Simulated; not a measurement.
# Angle-resolved view of the (100) face of fcc Pd (8-atom slab)

How far below the vacuum do the levels of the (100) face of fcc Pd (8-atom slab) lie, and where along the normal do they sit? Spin–orbit coupling is left out of the bands unless a step names it.

From the literature, measured:
- Relaxation, change of first interlayer spacing d12 relative to bulk spacing, clean surface: 0.2 % (LEED I/V analysis; single crystal, flashed to 950 K and rapidly cooled in UHV; 150 K; Rapidly cleaned surface; best-fit LEED value described as negligible, no error bar given; measurement temperature not stated in this passage). “Effect of hydrogen on the atomic structure of Pd(001)”, 2004, arxiv:cond-mat/0411685.
- Core-level shift, Pd 3d5/2 surface component relative to bulk, towards lower binding energy: -0.4 eV (synchrotron XPS, photon energy 500 eV; clean sputtered and annealed Pd(100); from a two-component fit of overlapping peaks; overall resolution about 0.2 eV). “The pseudomorphic to bulk fcc phase transition of thin Ni films on Pd(100)”, 2004, arxiv:cond-mat/0401221.

Calculated with an electronic-structure code; DFT, PBEsol, plane-wave PAW, default files, scalar-relativistic.

## Step 1: Starting point

The cell holds 8 atoms: 8 Pd. Cell: a = 2.753 Å, b = 3.893 Å, c = 26.625 Å, α = 90.0°, β = 90.0°, γ = 135.0°. It derives from Pd. How the cell was made: stoichiometric; both faces alike. Regions: L1, 1 atom (1 Pd); L2, 1 atom (1 Pd); L3, 1 atom (1 Pd); mid, 2 atoms (2 Pd); rest, 3 atoms (3 Pd). Vacuum lies along c.

## Step 2: Relaxing the atoms

Levels and vacuum steps follow bond lengths, so the atoms are relaxed first. 2 atoms are held to stand for the bulk.

input.yaml reads:

```yaml
crystal:
  lattice:
    - [2.7527666992, 0.0, 0.0]
    - [-2.7527666992, 2.7527666992, 0.0]
    - [0.0, 0.0, 26.6255]
  atoms:
    - { symbol: Pd, position: [1.0, 1.0, 0.755873129] }
    - { symbol: Pd, position: [1.0, 0.5, 0.682766521] }
    - { symbol: Pd, position: [1.0, 1.0, 0.609659912] }
    - { symbol: Pd, position: [1.0, 0.5, 0.536553304] }
    - { symbol: Pd, position: [1.0, 1.0, 0.463446696] }
    - { symbol: Pd, position: [1.0, 0.5, 0.390340088] }
    - { symbol: Pd, position: [1.0, 1.0, 0.317233479] }
    - { symbol: Pd, position: [1.0, 0.5, 0.244126871] }
kpoints:
  mp_grid: { grid: [16, 16, 1] }
scf:
  occupations: { method: fermi_dirac, width: 0.05 }
  n_extra_bands: 8
hamiltonian:
  xc: pbesol
  pseudopotentials: { kind: paw }
output:
  forces: true
  write_potential: true
  volumetric_format: []
relax:
  f_tol: 0.03
  max_steps: 45
  constraints: [{ sites: [3, 4] }]
```

Command:

```bash
$ dft run input.yaml --threads 4 --pin off --max-ram 12288MiB --backend cpu --events-out ev --progress --plain --runs-dir out
```

Numbers of over 12 decimals in the logs are rounded to 6 here.

The program printed:

```text
scf.n_extra_bands = 8 over 72 filled bands (N_el = 144.0): the run solves 80 bands
Engine: dft, x86_64-unknown-linux-gnu
Pseudopotentials: kind: paw
Pseudopotential: Pd, paw, valence charge 18, recommended cutoff 420 eV (normal), Pd.paw
Functional definition: PBEsol
  exchange = pbesol_x
  correlation = pbesol_c
Crystal: 8 atoms, lattice volume = 201.761 Å³
Basis set: ecut = 420 eV, 4021 PW (Γ), exchange–correlation on 40×54×360 points (8 copies of the dense FFT grid, shifted against one another)
Bands: 80, of which v1, the nominal top of the filled ones, is band 72 counted from 1 (71 counted from 0)
Symmetry: 16 space group operations
Space group: P4/nmm (ITA 129), of the structure as read, at distance tolerance 5.9e-5 Å
k-points: 45 of 256
Non-local potential: Pd, projectors of the file, l = 0: 2, l = 1: 2, l = 2: 2, l = 3: 1
PAW form: soft (Blöchl's): semilocal exchange-correlation on the pseudo side does not see the compensation charge
PAW frozen core: Pd, regenerated for the run's functional, and the local potential with it (the file was generated under x = pbe(κ = 0.804, μ = 0.219515), c = pbe(β = 0.066725))
PAW one-centre angular grid: Pd, 590 points (default); XC on 64 Gauss nodes
Initial density: superposition of atomic densities (neutral atoms: chi_scale 0, normalization atom), corrected by the library's trained network
Initial wavefunctions: pseudopotential atomic-orbital guess
Functional: x = pbesol(κ = 0.804, μ = 0.123457), c = pbesol(β = 0.046)
SCF iter   1: F=—  HF=-55251.527444 eV  |F-HF|=—  |Δ(HF+E_count)|=         —  Δρ=2.11e-2  dr2=1.28e1  ethr=1.77e-3  ⟨swp⟩=6.2  Hψ=13240  notcnv=0  defer=6
preconditioner: auto → LDOS  [metal: Δε(μ)=0.001 eV  Ē_g=4.991 eV  σ=0.050 eV  W_gap=0.01  n_scr=64 (ndim 8)  ℏωp=23.4 eV  f_vac=0.382  D(μ)=18.62/eV (n_scr^D=234)  β→1.0]
SCF iter   2: F=—  HF=-55251.448241 eV  |F-HF|=—  |Δ(HF+E_count)|=   7.92e-2  Δρ=1.26e-2  dr2=9.13e-1  ethr=1.77e-3  ⟨swp⟩=2.7  Hψ=5940  notcnv=0  defer=51
SCF iter   3: F=—  HF=-55251.392033 eV  |F-HF|=—  |Δ(HF+E_count)|=   5.62e-2  Δρ=4.34e-3  dr2=2.85e-1  ethr=6.34e-4  ⟨swp⟩=2.1  Hψ=5156  notcnv=0  defer=51
SCF iter   4: F=—  HF=-55251.388879 eV  |F-HF|=—  |Δ(HF+E_count)|=   3.15e-3  Δρ=1.28e-3  dr2=1.38e-2  ethr=1.98e-4  ⟨swp⟩=1.7  Hψ=3821  notcnv=0  defer=51
SCF iter   5: F=—  HF=-55251.388396 eV  |F-HF|=—  |Δ(HF+E_count)|=   4.83e-4  Δρ=9.38e-4  dr2=5.77e-3  ethr=9.58e-6  ⟨swp⟩=2.0  Hψ=4860  notcnv=0  defer=51
SCF iter   6: F=—  HF=-55251.388391 eV  |F-HF|=—  |Δ(HF+E_count)|=   5.30e-6  Δρ=3.81e-4  dr2=8.48e-4  ethr=4.01e-6  ⟨swp⟩=1.5  Hψ=3728  notcnv=0  defer=51
SCF iter   7: F=—  HF=-55251.388382 eV  |F-HF|=—  |Δ(HF+E_count)|=   9.27e-6  Δρ=1.04e-4  dr2=2.13e-5  ethr=1.56e-8  ⟨swp⟩=11.8  Hψ=37685  notcnv=0
SCF iter   8: F=-55251.388362 eV  HF=-55251.388380 eV  |F-HF|=1.87e-5  |Δ(HF+E_count)|=   1.26e-6  Δρ=4.46e-5  dr2=2.00e-5  ethr=1.48e-8  ⟨swp⟩=11.7  Hψ=35303  notcnv=0
SCF 1 converged in 8 iterations: F = -55251.388362 eV  dr2 = 2.00e-5
  greatest PAW one-centre occupation: 0.999 electrons in one spin orbital (limit 2), on the Pd atom at site 7 (counted from 0), in its partial waves of l = 0
relax step   1: F+E_penalty+E_count = -55251.38836170 eV  Δ(F+E_penalty+E_count) = +0.000e0 eV  max|allowed force component| = 2.751e-1 eV/Å  Δτ_max = 0.0000 Å  (8 SCF iters, dr2 threshold 2.25e-5 eV, accepted)
Initial density: handed on by an earlier stage of this run
Initial wavefunctions: those handed on with the density
iter 1 solved again at ethr=1.74e-3 eV; its pass at ethr=3.10e-3 eV (dr2=2.50e0 eV) is discarded
SCF iter   1: F=—  HF=-55251.512580 eV  |F-HF|=—  |Δ(HF+E_count)|=         —  Δρ=1.70e-2  dr2=2.37e0  ethr=1.74e-3  ⟨swp⟩=1.1  Hψ=12773  notcnv=0  defer=49
preconditioner: auto → LDOS  [metal: Δε(μ)=0.000 eV  Ē_g=5.119 eV  σ=0.050 eV  W_gap=0.00  n_scr=64 (ndim 8)  ℏωp=23.4 eV  f_vac=0.389  D(μ)=18.31/eV (n_scr^D=234)  β→1.0]
SCF iter   2: F=—  HF=-55251.488174 eV  |F-HF|=—  |Δ(HF+E_count)|=   2.44e-2  Δρ=9.40e-3  dr2=7.63e-1  ethr=1.65e-3  ⟨swp⟩=2.1  Hψ=5291  notcnv=0  defer=49
SCF iter   3: F=—  HF=-55251.415504 eV  |F-HF|=—  |Δ(HF+E_count)|=   7.27e-2  Δρ=4.33e-3  dr2=8.65e-2  ethr=5.30e-4  ⟨swp⟩=2.3  Hψ=5569  notcnv=0  defer=51
SCF iter   4: F=—  HF=-55251.407081 eV  |F-HF|=—  |Δ(HF+E_count)|=   8.42e-3  Δρ=1.58e-3  dr2=1.08e-2  ethr=6.01e-5  ⟨swp⟩=2.1  Hψ=5609  notcnv=0  defer=51
SCF iter   5: F=—  HF=-55251.406276 eV  |F-HF|=—  |Δ(HF+E_count)|=   8.05e-4  Δρ=6.66e-4  dr2=2.98e-3  ethr=7.49e-6  ⟨swp⟩=1.9  Hψ=4715  notcnv=0  defer=51
SCF iter   6: F=—  HF=-55251.406050 eV  |F-HF|=—  |Δ(HF+E_count)|=   2.26e-4  Δρ=3.91e-4  dr2=1.14e-3  ethr=2.07e-6  ⟨swp⟩=1.1  Hψ=3684  notcnv=0  defer=53
SCF iter   7: F=—  HF=-55251.406024 eV  |F-HF|=—  |Δ(HF+E_count)|=   2.55e-5  Δρ=1.68e-4  dr2=1.86e-4  ethr=7.93e-7  ⟨swp⟩=1.5  Hψ=3973  notcnv=0  defer=53
SCF iter   8: F=—  HF=-55251.406023 eV  |F-HF|=—  |Δ(HF+E_count)|=   9.67e-7  Δρ=3.84e-5  dr2=1.16e-5  ethr=1.29e-7  ⟨swp⟩=1.9  Hψ=4503  notcnv=0  defer=53
SCF iter   9: F=-55251.406024 eV  HF=-55251.406026 eV  |F-HF|=1.34e-6  |Δ(HF+E_count)|=   2.43e-6  Δρ=2.58e-5  dr2=2.86e-6  ethr=3.29e-9  ⟨swp⟩=11.7  Hψ=30726  notcnv=0
SCF 2 converged in 9 iterations: F = -55251.406024 eV  dr2 = 2.86e-6
relax step   2: F+E_penalty+E_count = -55251.40602450 eV  Δ(F+E_penalty+E_count) = -1.766e-2 eV  max|allowed force component| = 1.277e-1 eV/Å  Δτ_max = 0.1362 Å  (9 SCF iters, dr2 threshold 4.73e-6 eV, accepted)
SCF iter   1: F=—  HF=-55251.415330 eV  |F-HF|=—  |Δ(HF+E_count)|=         —  Δρ=3.59e-3  dr2=7.31e-2  ethr=1.07e-3  ⟨swp⟩=3.4  Hψ=6451  notcnv=0  defer=55
preconditioner: auto → LDOS  [metal: Δε(μ)=0.002 eV  Ē_g=5.125 eV  σ=0.050 eV  W_gap=0.01  n_scr=64 (ndim 8)  ℏωp=23.4 eV  f_vac=0.389  D(μ)=18.84/eV (n_scr^D=234)  β→1.0]
SCF iter   2: F=—  HF=-55251.415109 eV  |F-HF|=—  |Δ(HF+E_count)|=   2.21e-4  Δρ=2.32e-3  dr2=4.65e-2  ethr=5.08e-5  ⟨swp⟩=2.0  Hψ=6312  notcnv=0  defer=55
SCF iter   3: F=—  HF=-55251.410080 eV  |F-HF|=—  |Δ(HF+E_count)|=   5.03e-3  Δρ=8.76e-4  dr2=7.40e-3  ethr=3.23e-5  ⟨swp⟩=2.0  Hψ=5385  notcnv=0  defer=55
SCF iter   4: F=—  HF=-55251.409802 eV  |F-HF|=—  |Δ(HF+E_count)|=   2.78e-4  Δρ=3.74e-4  dr2=6.79e-4  ethr=5.14e-6  ⟨swp⟩=2.0  Hψ=5212  notcnv=0  defer=55
SCF iter   5: F=—  HF=-55251.409474 eV  |F-HF|=—  |Δ(HF+E_count)|=   3.28e-4  Δρ=1.26e-4  dr2=1.31e-4  ethr=4.71e-7  ⟨swp⟩=2.2  Hψ=5693  notcnv=0  defer=55
SCF iter   6: F=—  HF=-55251.409473 eV  |F-HF|=—  |Δ(HF+E_count)|=   9.69e-7  Δρ=7.42e-5  dr2=4.00e-5  ethr=9.09e-8  ⟨swp⟩=1.7  Hψ=4344  notcnv=0  defer=55
SCF iter   7: F=—  HF=-55251.409473 eV  |F-HF|=—  |Δ(HF+E_count)|=   1.75e-7  Δρ=4.08e-5  dr2=1.19e-5  ethr=2.78e-8  ⟨swp⟩=1.6  Hψ=4098  notcnv=0  defer=55
SCF iter   8: F=-55251.409473 eV  HF=-55251.409473 eV  |F-HF|=4.38e-7  |Δ(HF+E_count)|=   1.54e-8  Δρ=1.05e-5  dr2=8.69e-7  ethr=7.08e-10  ⟨swp⟩=10.0  Hψ=30315  notcnv=0
SCF 3 converged in 8 iterations: F = -55251.409473 eV  dr2 = 8.69e-7
relax step   3: F+E_penalty+E_count = -55251.40947268 eV  Δ(F+E_penalty+E_count) = -3.448e-3 eV  max|allowed force component| = 4.886e-3 eV/Å  Δτ_max = 0.0356 Å  (8 SCF iters, dr2 threshold 1.02e-6 eV, accepted)
iter 1 solved again at ethr=6.16e-10 eV; its pass at ethr=3.10e-3 eV (dr2=8.87e-7 eV) is discarded
SCF iter   1: F=—  HF=-55251.409466 eV  |F-HF|=—  |Δ(HF+E_count)|=         —  Δρ=1.05e-5  dr2=8.83e-7  ethr=6.16e-10  ⟨swp⟩=1.0  Hψ=9002  notcnv=0  defer=55
preconditioner: auto → LDOS  [metal: Δε(μ)=0.001 eV  Ē_g=5.117 eV  σ=0.050 eV  W_gap=0.00  n_scr=64 (ndim 8)  ℏωp=23.4 eV  f_vac=0.389  D(μ)=18.84/eV (n_scr^D=234)  β→1.0]
SCF iter   2: F=—  HF=-55251.409473 eV  |F-HF|=—  |Δ(HF+E_count)|=   7.68e-6  Δρ=9.92e-6  dr2=2.18e-7  ethr=6.13e-10  ⟨swp⟩=2.0  Hψ=5187  notcnv=0  defer=55
SCF iter   3: F=—  HF=-55251.409473 eV  |F-HF|=—  |Δ(HF+E_count)|=   6.48e-9  Δρ=4.83e-6  dr2=1.55e-7  ethr=6.94e-11  ⟨swp⟩=10.2  Hψ=27744  notcnv=0
SCF iter   4: F=-55251.409473 eV  HF=-55251.409473 eV  |F-HF|=1.95e-8  |Δ(HF+E_count)|=   1.44e-8  Δρ=2.36e-6  dr2=2.85e-8  ethr=6.94e-11  ⟨swp⟩=8.1  Hψ=25192  notcnv=0
SCF 4 converged in 4 iterations: F = -55251.409473 eV  dr2 = 2.85e-8
relax step   4: F+E_penalty+E_count = -55251.40947346 eV  Δ(F+E_penalty+E_count) = -7.769e-7 eV  max|allowed force component| = 4.958e-3 eV/Å  Δτ_max = 0.0000 Å  (4 SCF iters, accepted)
NSCF: frozen V_eff on 45 k-points
the band table was solved once a step of the walk had ended and its energy, with any forces and stress, was formed, with the checks that follow a solve (14941 applications of the Hamiltonian). They found nothing against the state; the energy, forces and stress were not computed again (output.eigenvalues in the input reference)
WARN: The output density's exchange-correlation potential varies sharply where the density is thin. Do not read a vacuum level from v_tot or v_xc, or from such a field of the output density. On a cell that repeats whose density bears no net charge and no dipole along the vacuum's axis use v_es (v_loc + v_h of the components); under efield.dipole_correction with no amplitude use v_es + v_field, which holds any externa [...]
SCF converged after 4 iterations
Free energy (F): -55251.409473 eV
Harris-Foulkes:  -55251.409473 eV  (|F-HF|=1.95e-8)
Internal energy: -55251.257154 eV  (E = F + TS)
E sigma→0 (E₀):  -55251.333314 eV
Entropy (-TS):   -0.152320 eV (-19.040 meV/atom)
Fermi energy:    9.357378 eV
--- Per-component energies (eV) ---
  E_band       = -2584.491009
  E_kinetic    = 4107.261118
  E_local      = -212679.906964  (includes V_loc(G=0)·N_el)
  E_nonlocal   = 1755.883296
  E_hartree    = 104278.236493
  E_xc         = -1338.897099
  E_vxc        = -1685.889281  (∫ρ·V_xc dr)
  E_paw        = -29479.670898  (= ΣΔE_a)
  E_vpaw       = -2638.343578  (= ΣTr[D̂ρ^β])
  E_aug_tail   = 0.001826  (compensation charges beyond the density's cutoff)
  E_ewald      = 78103.414882
  E_core_change = 2.420193  (= ΣΔE_core)
  E_smearing   = -0.152320  (= −TS)
  E_closure    = -0.000000  (closes the sum)
  Σ components = -55251.409473   (vs F -55251.409473, Δ=0.00e0)
--- Forces (eV/Å), atoms counted from 1 ---
  atom   1  Pd    -0.00000000     0.00000000     0.00495764
  atom   2  Pd     0.00000000    -0.00000000    -0.00382956
  atom   3  Pd     0.00000000     0.00000000    -0.00097156
  atom   4  Pd    -0.00000000     0.00000000    -0.10630622
  atom   5  Pd     0.00000000     0.00000000     0.10630622
  atom   6  Pd     0.00000000     0.00000000     0.00097156
  atom   7  Pd     0.00000000     0.00000000     0.00382956
  atom   8  Pd    -0.00000000     0.00000000    -0.00495764
  max |Σ_I F_I| component: 7.81e-18 eV/Å
--- Band table (eV; the first three rows and the last of 45) ---
  k-point 0: bands = [... 68 lower, 8.8682, 8.9080, 9.0375, 9.1410, 9.3173, 9.3322, 9.3322, 9.3457, ... 4 higher]
  k-point 1: bands = [... 68 lower, 8.7198, 8.9800, 9.0218, 9.0679, 9.2736, 9.2880, 9.2960, 9.4155, ... 4 higher]
  k-point 2: bands = [... 68 lower, 8.6149, 8.6580, 8.9386, 9.0129, 9.0393, 9.1799, 9.3096, 9.4872, ... 4 higher]
  k-point 44: bands = [... 68 lower, 9.6334, 9.6334, 9.9620, 9.9620, 12.9964, 12.9964, 14.1138, 14.1138, ... 4 higher]
--- Relaxed structure (4 steps of the walk, 4 accepted, 0 SCFs on fresh bases) ---
  F+E_penalty+E_count = -55251.40947346 eV   max|allowed force component| = 4.958e-3 eV/Å
  atoms:
    - { symbol: Pd, position: [1.0, 1.0, 0.752094] }
    - { symbol: Pd, position: [1.0, 0.5, 0.680926] }
    - { symbol: Pd, position: [1.0, 1.0, 0.608861] }
    - { symbol: Pd, position: [1.0, 0.5, 0.536553304] }
    - { symbol: Pd, position: [1.0, 1.0, 0.463447] }
    - { symbol: Pd, position: [1.0, 0.5, 0.391139] }
    - { symbol: Pd, position: [1.0, 1.0, 0.319074] }
    - { symbol: Pd, position: [1.0, 0.5, 0.247906] }
```

Wall time 46 s (4 threads of Intel Xeon Platinum 8488C (Sapphire Rapids), shared host); peak memory 1.1 GiB.

Relaxation path:

| step | energy less that of the first step (eV) | largest force component (eV/Å) |
| --- | --- | --- |
| 1 | 0.0000 | 0.2751 |
| 2 | -0.0177 | 0.1277 |
| 3 | -0.0211 | 0.0049 |
| 4 | -0.0211 | 0.0050 |

Forces are held to the 16 operations that the run works with; a distortion that breaks them can't arise in this run.

The atoms that moved most (Å):

| atom | dx | dy | dz | length |
| --- | --- | --- | --- | --- |
| Pd1 | 0.000 | 0.000 | -0.101 | 0.101 |
| Pd8 | 0.000 | 0.000 | 0.101 | 0.101 |
| Pd2 | 0.000 | 0.000 | -0.049 | 0.049 |
| Pd7 | 0.000 | 0.000 | 0.049 | 0.049 |
| Pd6 | 0.000 | 0.000 | 0.021 | 0.021 |
| Pd3 | 0.000 | 0.000 | -0.021 | 0.021 |

Final coordinates:

```cif
data_structure
_symmetry_space_group_name_H-M 'P 1'
_symmetry_Int_Tables_number 1
_cell_length_a 2.7528
_cell_length_b 3.8930
_cell_length_c 26.6255
_cell_angle_alpha 90.000
_cell_angle_beta 90.000
_cell_angle_gamma 135.000
_cell_volume 201.76
loop_
_atom_site_label
_atom_site_type_symbol
_atom_site_fract_x
_atom_site_fract_y
_atom_site_fract_z
_atom_site_occupancy
Pd1 Pd 0.00000 0.00000 0.75209 1
Pd2 Pd 0.00000 0.50000 0.68093 1
Pd3 Pd 0.00000 0.00000 0.60886 1
Pd4 Pd 0.00000 0.50000 0.53655 1
Pd5 Pd 0.00000 0.00000 0.46345 1
Pd6 Pd 0.00000 0.50000 0.39114 1
Pd7 Pd 0.00000 0.00000 0.31907 1
Pd8 Pd 0.00000 0.50000 0.24791 1
```

This step gave:

- free energy: -55251.4095 eV
- energy at zero smearing: -55251.3333 eV
- smearing term TS: 0.1523 eV
- Fermi energy: 9.357 eV
- symmetry operations: 16
- work function, upper face: 5.213 eV
- work function, lower face: 5.213 eV

The relaxation ends 2.6 meV an atom lower, with a largest force component of 0.0050 eV/Å on the free atoms.

[end of part 1 of 3]

[Logs are printed without paths, hosts, clocks, repeated set-up lines and the standing remarks that a program may print on its own settings, such as how far it seeks lower states.]

[Hosts, paths, dates, database ids (printed as entryN), source tags and the programs' standing remarks are cut or masked in the printed files.]

[Maps of the electrostatic potential energy from the program leave out the sawtooth potential of an applied field or a dipole correction, so their vacuum need not be flat; work functions include it.]
